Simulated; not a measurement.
# GdCo2Si2: parallel and opposed starts

Does GdCo2Si2 prefer parallel or opposed moments?

Program: an electronic-structure code. Level of theory: LDA with U = 6 eV on Gd f; plane-wave spin-polarised DFT, collinear, default PAW files, self-consistent single point. Results are calculated unless marked as measured.

## 1. Starting point

It takes space group I4/mmm (No. 139, tetragonal). Conventional cell: a = 3.871 Å, b = 3.871 Å, c = 9.767 Å, α = 90.00°, β = 90.00°, γ = 90.00°. Gd has 10 Si at 3.02 to 3.61 Å and 8 Co at 3.12 Å nearest. Nearest to Co lie 4 Si at 2.26 Å and 4 Co at 2.74 Å and 4 Gd at 3.12 Å. Si has 4 Co at 2.26 Å and 5 Si at 2.55 to 3.60 Å and 5 Gd at 3.02 to 3.61 Å nearest. Farther neighbours are not listed.

## 2. Order 1, typed as ferro +++

The first start has every moment pointing the same way.

File input.yaml:

```yaml
crystal:
  lattice:
    - [-1.9353156923, 1.9353156923, 4.8835416174]
    - [1.9353156923, -1.9353156923, 4.8835416174]
    - [1.9353156923, 1.9353156923, -4.8835416174]
  atoms:
    - { symbol: Gd, position: [0.0, 0.0, 0.0], spin: 7.0 }
    - { symbol: Co, position: [0.25, 0.75, 0.5], spin: 2.0 }
    - { symbol: Co, position: [0.75, 0.25, 0.5], spin: 2.0 }
    - { symbol: Si, position: [0.36951624, 0.36951624, 0.0] }
    - { symbol: Si, position: [0.63048376, 0.63048376, 0.0] }
magnetization:
  spin_polarized: true
kpoints:
  mp_grid: { grid: [16, 16, 16] }
hamiltonian:
  xc: lda
  hubbard:
    sites: [{ species: Gd, l: f, u_eff: 6.0 }]
    projectors: ortho-atomic
scf:
  occupations: { method: fermi_dirac, width: 0.1 }
checkpoint:
  write: ground.run
  compress: false
  write_wavefunctions: false
  write_every: 100000
```

Launch:

```console
> dft run input.yaml --threads 4 --pin off --max-ram 8192MiB --backend cpu --events-out ev --progress --plain --runs-dir out
```

Numbers of over 12 decimals in the logs are rounded to 6 here.

The program printed:

```text
basis.fft_grid_basis auto: the FFT boxes are laid along the combinations [[1, 0, 1], [0, 1, 1], [0, 0, 1]] of the cell's own vectors, 3.871, 3.871 and 5.598 Å long. The dense box has 27×27×40 points. Along the cell's own vectors, as sized, it would have 40×40×40, 2.19 times as many. Of the 16 symmetry operations that the crystal satisfies within crystal.symmetry.tolerance (time reversal apart; of a slab, those that k [...]
Engine: dft, aarch64-unknown-linux-gnu
Pseudopotentials: kind: paw
Pseudopotential: Gd, paw, valence charge 18, recommended cutoff 420 eV (normal), Gd.paw
Pseudopotential: Co, paw, valence charge 17, recommended cutoff 420 eV (normal), Co.paw
Pseudopotential: Si, paw, valence charge 4, recommended cutoff 420 eV (normal), Si.paw
Functional definition: SPW92
  exchange = slater_x
  correlation = pw_c
Crystal: 5 atoms, lattice volume = 73.164 Å³
Basis set: ecut = 420 eV, 1453 PW (Γ), FFT grids on a1+a3, a2+a3, a3
Bands: 43, of which v1, the nominal top of the filled ones, is band 30 counted from 1 (29 counted from 0)
Symmetry: 16 space group operations
Space group: I4/mmm (ITA 139), of the structure as read, at distance tolerance 4.2e-5 Å
Magnetic group: BNS 139.531 (UNI 1191), of the structure as read, at distance tolerance 4.2e-5 Å
k-points: 349 of 4096
Non-local potential: Gd, projectors of the file, l = 0: 3, l = 1: 2, l = 2: 2, l = 3: 3
Non-local potential: Co, projectors of the file, l = 0: 3, l = 1: 2, l = 2: 3, l = 3: 1
Non-local potential: Si, projectors of the file, l = 0: 2, l = 1: 2, l = 2: 2
PAW form: soft (Blöchl's): semilocal exchange-correlation on the pseudo side does not see the compensation charge
PAW frozen core: Gd, regenerated for the run's functional, and the local potential with it (the file was generated under x = pbe(κ = 0.804, μ = 0.219515), c = pbe(β = 0.066725))
PAW frozen core: Co, regenerated for the run's functional, and the local potential with it (the file was generated under x = pbe(κ = 0.804, μ = 0.219515), c = pbe(β = 0.066725))
PAW frozen core: Si, regenerated for the run's functional, and the local potential with it (the file was generated under x = pbe(κ = 0.804, μ = 0.219515), c = pbe(β = 0.066725))
PAW one-centre angular grid: Gd, 590 points (default); XC on 64 Gauss nodes
PAW one-centre angular grid: Co, 590 points (default); XC on 64 Gauss nodes
PAW one-centre angular grid: Si, 110 points (default); XC on 64 Gauss nodes
Initial density: superposition of atomic densities (chi_scale 0.1, normalization cell, long waves kept (reshape's long-wave potential 0.00 eV rms))
Starting moments: Σ|m| = 4 μB on 2 of 5 sites
Initial wavefunctions: pseudopotential atomic-orbital guess
Functional: x = slater, c = lda
SCF iter   1: F=—  HF=-20473.760448 eV  |F-HF|=—  |Δ(HF+E_count)|=         —  Δρ=1.27e-1 (↑1.27e-1 ↓4.51e-2)  dr2=1.03e1  dr2_m=2.21e0  M=9.075 μB ∫|m|=9.436 μB  β_m=0.30  ethr=3.10e-3  ⟨swp⟩=5.9  Hψ=114418  notcnv=0  defer=107
preconditioner: auto → Kerker (q_TF=auto, 2.640 Å⁻¹)  [metal: Δε(μ)=0.001 eV  Ē_g=10.271 eV  σ=0.100 eV  W_gap=0.00  n_scr=32 (ndim 8)  ℏωp=28.1 eV  f_vac=0.000  D(μ)=5.38/eV (n_scr^D=60)]
spin=Collinear: Kerker preconditioning applied to the charge; magnetization (m = ρ↑ − ρ↓) channel mixes plain (no charge-response kernel on spin).
SCF iter   2: F=—  HF=-20473.622768 eV  |F-HF|=—  |Δ(HF+E_count)|=   1.38e-1  Δρ=1.13e-1 (↑2.90e-2 ↓1.13e-1)  dr2=6.26e0  dr2_m=3.19e0  M=8.456 μB ∫|m|=8.750 μB  β_m=0.30  ethr=3.10e-3  ⟨swp⟩=2.4  Hψ=64896  notcnv=0  defer=1
SCF iter   3: F=—  HF=-20473.468485 eV  |F-HF|=—  |Δ(HF+E_count)|=   1.54e-1  Δρ=6.62e-2 (↑6.62e-2 ↓4.62e-2)  dr2=6.47e-1  dr2_m=1.94e0  M=8.423 μB ∫|m|=8.772 μB  β_m=0.07  ethr=3.10e-3  ⟨swp⟩=2.2  Hψ=51619  notcnv=0  defer=2
SCF iter   4: F=—  HF=-20473.603683 eV  |F-HF|=—  |Δ(HF+E_count)|=   1.35e-1  Δρ=5.27e-2 (↑5.27e-2 ↓4.64e-2)  dr2=4.11e-1  dr2_m=1.55e0  M=8.265 μB ∫|m|=8.594 μB  β_m=0.25  ethr=1.08e-3  ⟨swp⟩=1.7  Hψ=36259  notcnv=0
SCF iter   5: F=—  HF=-20473.953392 eV  |F-HF|=—  |Δ(HF+E_count)|=   3.50e-1  Δρ=3.20e-2 (↑3.20e-2 ↓1.68e-2)  dr2=1.63e-1  dr2_m=3.74e-1  M=7.708 μB ∫|m|=7.934 μB  β_m=0.70  ethr=6.85e-4  ⟨swp⟩=3.1  Hψ=54420  notcnv=0
SCF iter   6: F=—  HF=-20474.036976 eV  |F-HF|=—  |Δ(HF+E_count)|=   8.36e-2  Δρ=1.79e-2 (↑1.79e-2 ↓1.79e-2)  dr2=8.95e-1  dr2_m=9.83e-3  M=7.227 μB ∫|m|=7.353 μB  β_m=0.85  ethr=2.72e-4  ⟨swp⟩=3.0  Hψ=64395  notcnv=0  defer=2
SCF iter   7: F=—  HF=-20474.005108 eV  |F-HF|=—  |Δ(HF+E_count)|=   3.19e-2  Δρ=2.67e-3 (↑2.61e-3 ↓2.67e-3)  dr2=9.47e-3  dr2_m=2.17e-3  M=7.197 μB ∫|m|=7.280 μB  β_m=0.75  ethr=2.72e-4  ⟨swp⟩=2.8  Hψ=57007  notcnv=0  defer=1
SCF iter   8: F=—  HF=-20474.001995 eV  |F-HF|=—  |Δ(HF+E_count)|=   3.11e-3  Δρ=6.67e-3 (↑6.22e-3 ↓6.67e-3)  dr2=9.70e-2  dr2_m=4.68e-4  M=7.216 μB ∫|m|=7.279 μB  β_m=0.75  ethr=1.58e-5  ⟨swp⟩=2.5  Hψ=62717  notcnv=0
SCF iter   9: F=—  HF=-20473.996329 eV  |F-HF|=—  |Δ(HF+E_count)|=   5.67e-3  Δρ=1.57e-3 (↑1.57e-3 ↓2.35e-4)  dr2=1.86e-3  dr2_m=4.38e-4  M=7.222 μB ∫|m|=7.292 μB  β_m=0.79  ethr=1.58e-5  ⟨swp⟩=2.0  Hψ=41099  notcnv=0
SCF iter  10: F=—  HF=-20473.996367 eV  |F-HF|=—  |Δ(HF+E_count)|=   3.85e-5  Δρ=5.17e-4 (↑5.17e-4 ↓3.15e-4)  dr2=4.36e-4  dr2_m=1.06e-5  M=7.203 μB ∫|m|=7.271 μB  β_m=0.86  ethr=3.10e-6  ⟨swp⟩=1.2  Hψ=31498  notcnv=0
[...]
Initial density: handed on by an earlier stage of this run
Starting moments: Σ|m| = 4 μB on 2 of 5 sites; this step starts from the density that it was given
[...]
SCF iter   1: F=—  HF=-20473.996353 eV  |F-HF|=—  |Δ(HF+E_count)|=         —  Δρ=1.08e-4 (↑1.08e-4 ↓1.08e-4)  dr2=3.35e-5  dr2_m=2.88e-7  M=7.199 μB ∫|m|=7.266 μB  ethr=4.23e-8  ⟨swp⟩=1.8  Hψ=212718  notcnv=0
iteration 1: the SCF starts in the orbital order of the open f shells that the search before it chose, by its bands or by converging an SCF in each of two, with that order's moments; no other order was found more than 0.2 meV higher (one found slightly lower counts as degenerate)
preconditioner: auto → Kerker (q_TF=auto, 2.640 Å⁻¹)  [metal: Δε(μ)=0.001 eV  Ē_g=10.234 eV  σ=0.100 eV  W_gap=0.00  n_scr=32 (ndim 8)  ℏωp=28.1 eV  f_vac=0.000  D(μ)=3.07/eV (n_scr^D=32)]
spin=Collinear: Kerker preconditioning applied to the charge; magnetization (m = ρ↑ − ρ↓) channel mixes plain (no charge-response kernel on spin).
SCF iter   2: F=—  HF=-20473.996651 eV  |F-HF|=—  |Δ(HF+E_count)|=         —  Δρ=1.23e-3 (↑1.23e-3 ↓1.18e-3)  dr2=3.83e-3  dr2_m=6.66e-7  M=7.200 μB ∫|m|=7.266 μB  β_m=0.30  ethr=4.23e-8  ⟨swp⟩=3.0  Hψ=57823  notcnv=0
Mixer restart at iter 2: flushing history
SCF iter   3: F=—  HF=-20473.996485 eV  |F-HF|=—  |Δ(HF+E_count)|=   1.66e-4  Δρ=8.62e-4 (↑8.62e-4 ↓8.27e-4)  dr2=1.22e-3  dr2_m=2.77e-7  M=7.199 μB ∫|m|=7.266 μB  β_m=0.24  ethr=4.23e-8  ⟨swp⟩=3.0  Hψ=60538  notcnv=0
SCF iter   4: F=—  HF=-20473.996361 eV  |F-HF|=—  |Δ(HF+E_count)|=   1.24e-4  Δρ=6.99e-5 (↑6.99e-5 ↓6.71e-5)  dr2=5.74e-5  dr2_m=1.81e-8  M=7.199 μB ∫|m|=7.266 μB  β_m=0.44  ethr=4.23e-8  ⟨swp⟩=2.7  Hψ=53088  notcnv=0
SCF iter   5: F=—  HF=-20473.996350 eV  |F-HF|=—  |Δ(HF+E_count)|=   1.13e-5  Δρ=7.44e-5 (↑7.44e-5 ↓6.76e-5)  dr2=9.15e-6  dr2_m=1.37e-8  M=7.199 μB ∫|m|=7.266 μB  β_m=0.68  ethr=4.23e-8  ⟨swp⟩=2.0  Hψ=38900  notcnv=0
SCF iter   6: F=—  HF=-20473.996349 eV  |F-HF|=—  |Δ(HF+E_count)|=   3.33e-7  Δρ=5.29e-5 (↑5.29e-5 ↓4.68e-5)  dr2=5.38e-6  dr2_m=1.17e-8  M=7.199 μB ∫|m|=7.266 μB  β_m=0.70  ethr=1.52e-8  ⟨swp⟩=2.0  Hψ=50793  notcnv=0
SCF iter   7: F=—  HF=-20473.996349 eV  |F-HF|=—  |Δ(HF+E_count)|=   5.50e-7  Δρ=1.51e-5 (↑1.31e-5 ↓1.51e-5)  dr2=4.88e-7  dr2_m=8.02e-10  M=7.199 μB ∫|m|=7.266 μB  β_m=0.85  ethr=8.97e-9  ⟨swp⟩=2.5  Hψ=39027  notcnv=0
SCF iter   8: F=—  HF=-20473.996349 eV  |F-HF|=—  |Δ(HF+E_count)|=  3.82e-10  Δρ=1.22e-5 (↑1.12e-5 ↓1.22e-5)  dr2=3.15e-7  dr2_m=2.52e-10  M=7.199 μB ∫|m|=7.266 μB  β_m=0.92  ethr=8.13e-10  ⟨swp⟩=1.0  Hψ=30020  notcnv=0
SCF iter   9: F=-20473.996349 eV  HF=-20473.996349 eV  |F-HF|=1.64e-9  |Δ(HF+E_count)|=   2.27e-8  Δρ=1.33e-6 (↑1.33e-6 ↓5.65e-7)  dr2=2.45e-9  dr2_m=1.17e-10  M=7.199 μB ∫|m|=7.266 μB  ethr=1.67e-10  ⟨swp⟩=1.9  Hψ=67890  notcnv=0
SCF 1 converged in 9 iterations: F = -20473.996349 eV  dr2 = 2.45e-9
  greatest PAW one-centre occupation: 1.001 electrons in one spin orbital (limit 2), on the Co atom at site 2 (counted from 0), in its partial waves of l = 1
SCF converged after 20 iterations (11 of them in the search for the orbital order of the open f shells)
Magnetization: 7.1991 μB (33.5996 up, 26.4004 down)
Absolute magnetization: 7.2696 μB (∫|ρ↑−ρ↓|, with the PAW one-centre terms)
Spin contamination: 0.0945 ħ² per cell (⟨S²⟩ above its minimum at these occupations)
Per-site moments (μB) at R_I (Å): [(7.060803, 1.245388), (0.00758831, 0.932295), (0.00758831, 0.932295), (-0.00663692, 0.932295), (-0.00663692, 0.932295)]
Free energy (F): -20473.996349 eV
Harris-Foulkes:  -20473.996349 eV  (|F-HF|=1.64e-9)
Internal energy: -20473.892963 eV  (E = F + TS)
E sigma→0 (E₀):  -20473.944656 eV
Entropy (-TS):   -0.103386 eV (-20.677 meV/atom)
Fermi energy:    14.795057 eV
--- Per-component energies (eV) ---
  E_band       = -540.232571
  E_kinetic    = 1410.272133
  E_local      = -9488.789815  (includes V_loc(G=0)·N_el)
  E_nonlocal   = 1262.901717
  E_hartree    = 4078.249678
  E_xc         = -664.100865
  E_vxc        = -766.214704  (∫ρ·V_xc dr)
  E_hubbard    = 0.120078  (on-site DFT+U / exact-exchange correction)
  E_vhub       = -20.835118  (the Hubbard potential's part of the band-sum identity)
  E_paw        = -10122.480272  (= ΣΔE_a)
  E_vpaw       = -1094.071132  (= ΣTr[D̂ρ^β])
  E_aug_tail   = 0.000043  (compensation charges beyond the density's cutoff)
  E_ewald      = -6952.349854
  E_core_change = 2.284196  (= ΣΔE_core)
  E_smearing   = -0.103386  (= −TS)
  E_closure    = -0.000000  (closes the sum)
  Σ components = -20473.996349   (vs F -20473.996349, Δ=0.00e0)
Occupation matrices written to <dir>
```

The job ended after 1.8 min (4 threads of Arm Neoverse V2, shared host; peak memory 2 GiB; 7 min of CPU time).

Site moment by atom:

```csv
atom,site moment (μB)
Gd1,7.06
Co2,0.01
Co3,0.01
Si4,-0.01
Si5,-0.01
```

The run ends ferromagnetic, with moments up to 7.06 μB; some typed moments fell under 0.15 μB.

## 3. Run 2 (ferri ++−)

Now an order with opposed moments, at the same cutoff and smearing.

input.yaml, as its differences from that of step 2:

```diff
@@ -8,3 +8,3 @@
     - { symbol: Co, position: [0.25, 0.75, 0.5], spin: 2.0 }
-    - { symbol: Co, position: [0.75, 0.25, 0.5], spin: 2.0 }
+    - { symbol: Co, position: [0.75, 0.25, 0.5], spin: -2.0 }
     - { symbol: Si, position: [0.36951624, 0.36951624, 0.0] }
```

The program printed:

```text
[...]
Crystal: 5 atoms, lattice volume = 73.164 Å³
Basis set: ecut = 420 eV, 1453 PW (Γ), FFT grids on a1+a3, a2+a3, a3
Bands: 43, of which v1, the nominal top of the filled ones, is band 30 counted from 1 (29 counted from 0)
Symmetry: 8 space group operations
[...]
k-points: 349 of 4096 (time reversal used)
[...]
Starting moments: Σ|m| = 4 μB on 2 of 5 sites
[...]
SCF iter   1: F=—  HF=-20473.898953 eV  |F-HF|=—  |Δ(HF+E_count)|=         —  Δρ=1.03e-1 (↑9.99e-2 ↓1.03e-1)  dr2=1.08e1  dr2_m=2.81e0  M=7.013 μB ∫|m|=9.261 μB  β_m=0.30  ethr=3.10e-3  ⟨swp⟩=5.9  Hψ=115462  notcnv=0  defer=109
[...]
SCF iter  11: F=-20473.996349 eV  HF=-20473.996349 eV  |F-HF|=5.07e-8  |Δ(HF+E_count)|=   5.81e-9  Δρ=6.86e-6 (↑6.86e-6 ↓4.08e-6)  dr2=6.36e-8  dr2_m=3.60e-9  M=7.199 μB ∫|m|=7.266 μB  ethr=1.67e-10  ⟨swp⟩=1.6  Hψ=69487  notcnv=0
SCF 1 converged in 11 iterations: F = -20473.996349 eV  dr2 = 6.36e-8
[...]
SCF converged after 21 iterations (10 of them in the search for the orbital order of the open f shells)
Magnetization: 7.1990 μB (33.5995 up, 26.4005 down)
Absolute magnetization: 7.2696 μB (∫|ρ↑−ρ↓|, with the PAW one-centre terms)
[...]
Per-site moments (μB) at R_I (Å): [(7.060801, 1.245388), (0.00758179, 0.932295), (0.00752897, 0.932295), (-0.00663468, 0.932295), (-0.00663468, 0.932295)]
Free energy (F): -20473.996349 eV
[...]
Internal energy: -20473.892961 eV  (E = F + TS)
E sigma→0 (E₀):  -20473.944655 eV
Entropy (-TS):   -0.103388 eV (-20.678 meV/atom)
Fermi energy:    14.795016 eV
[...]
Occupation matrices written to <dir>
```

Wall time 2.7 min (4 threads); peak memory 2.2 GiB.

Site moment by atom:

| atom | site moment (μB) |
| --- | --- |
| Gd1 | 7.06 |
| Co2 | 0.01 |
| Co3 | 0.01 |
| Si4 | -0.01 |
| Si5 | -0.01 |

The run ends ferromagnetic, with moments up to 7.06 μB; some typed moments fell under 0.15 μB.

## 4. Start 3: antiferro q=(0,1/2,0) +−+−+−

Wavevectors q are in fractions of the reciprocal vectors of the first cell as typed.

The cell is doubled to 10 atoms to hold this order.

input.yaml, the sections that differ from step 3:

```yaml
crystal:
  lattice:
    - [-1.9353156923, 1.9353156923, 4.8835416174]
    - [3.8706313846, -3.8706313846, 9.7670832348]
    - [1.9353156923, 1.9353156923, -4.8835416174]
  atoms:
    - { symbol: Gd, position: [0.0, 0.0, 0.0], spin: 7.0 }
    - { symbol: Gd, position: [0.0, 0.5, 0.0], spin: -7.0 }
    - { symbol: Co, position: [0.25, 0.375, 0.5], spin: 2.0 }
    - { symbol: Co, position: [0.25, 0.875, 0.5], spin: -2.0 }
    - { symbol: Co, position: [0.75, 0.125, 0.5], spin: 2.0 }
    - { symbol: Co, position: [0.75, 0.625, 0.5], spin: -2.0 }
    - { symbol: Si, position: [0.36951624, 0.18475812, 0.0] }
    - { symbol: Si, position: [0.36951624, 0.68475812, 0.0] }
    - { symbol: Si, position: [0.63048376, 0.31524188, 0.0] }
    - { symbol: Si, position: [0.63048376, 0.81524188, 0.0] }
kpoints:
  mp_grid: { grid: [16, 8, 16] }
# magnetization, hamiltonian, scf, checkpoint: as in step 3
```

The program printed:

```text
basis.fft_grid_basis auto: the FFT boxes are laid along the combinations [[1, 0, 1], [0, 1, 2], [0, 0, 1]] of the cell's own vectors, 3.871, 7.741 and 5.598 Å long. The dense box has 27×54×40 points. Along the cell's own vectors, as sized, it would have 40×75×40, 2.06 times as many. basis.fft_grid_basis: typed keeps the cell's own vectors: state it where this run's energies or levels are differenced outside the engine with another run's, or held beside a run that keeps those vectors.
Engine: dft, aarch64-unknown-linux-gnu
Pseudopotentials: kind: paw
[...]
with nothing else changed it takes a maximum of at least 8.63 GiB, with nothing to spare, and 9.49 GiB leaves up to a tenth: --max-ram 9.49GiB where that set the maximum, else more of the term that did, and with no share typed, where 9.49 GiB is over 0.88 of the host's memory or its container's limit, a share of 0.88 or more that holds the maximum too (--max-ram-frac F), where one does; The budget is ten elevenths of [...]
```

The job ended after 19 s (4 threads; peak memory 2.5 GiB).

The input was rejected at the start.

The program's message: “Error: memory limit exceeded: the `scf loop` phase needs 8.63 GiB against the run's memory maximum of 8.00 GiB; largest carriers: wavefunctions 4.06 GiB, hubbard atomic tables 2.13 GiB, open shells' s …”

The program's reason: memory limit exceeded: the `scf loop` phase needs 8.63 GiB against the run's memory maximum of 8.00 GiB.

(Continued in part 2 of 2.)

[Logs and program files are shortened in this print: banners, set-up blocks, solver, clock and traceback lines can be left out without a mark of their own.]

[Logs are printed without paths, hosts, clocks, repeated set-up lines and the standing remarks that a program may print on its own settings, such as how far it seeks lower states.]

[Hosts, paths, dates, database ids (printed as entryN), source tags and the programs' standing remarks are cut or masked in the printed files.]

[Where a cell is said to come from a database of computed structures, the database is the Materials Project.]
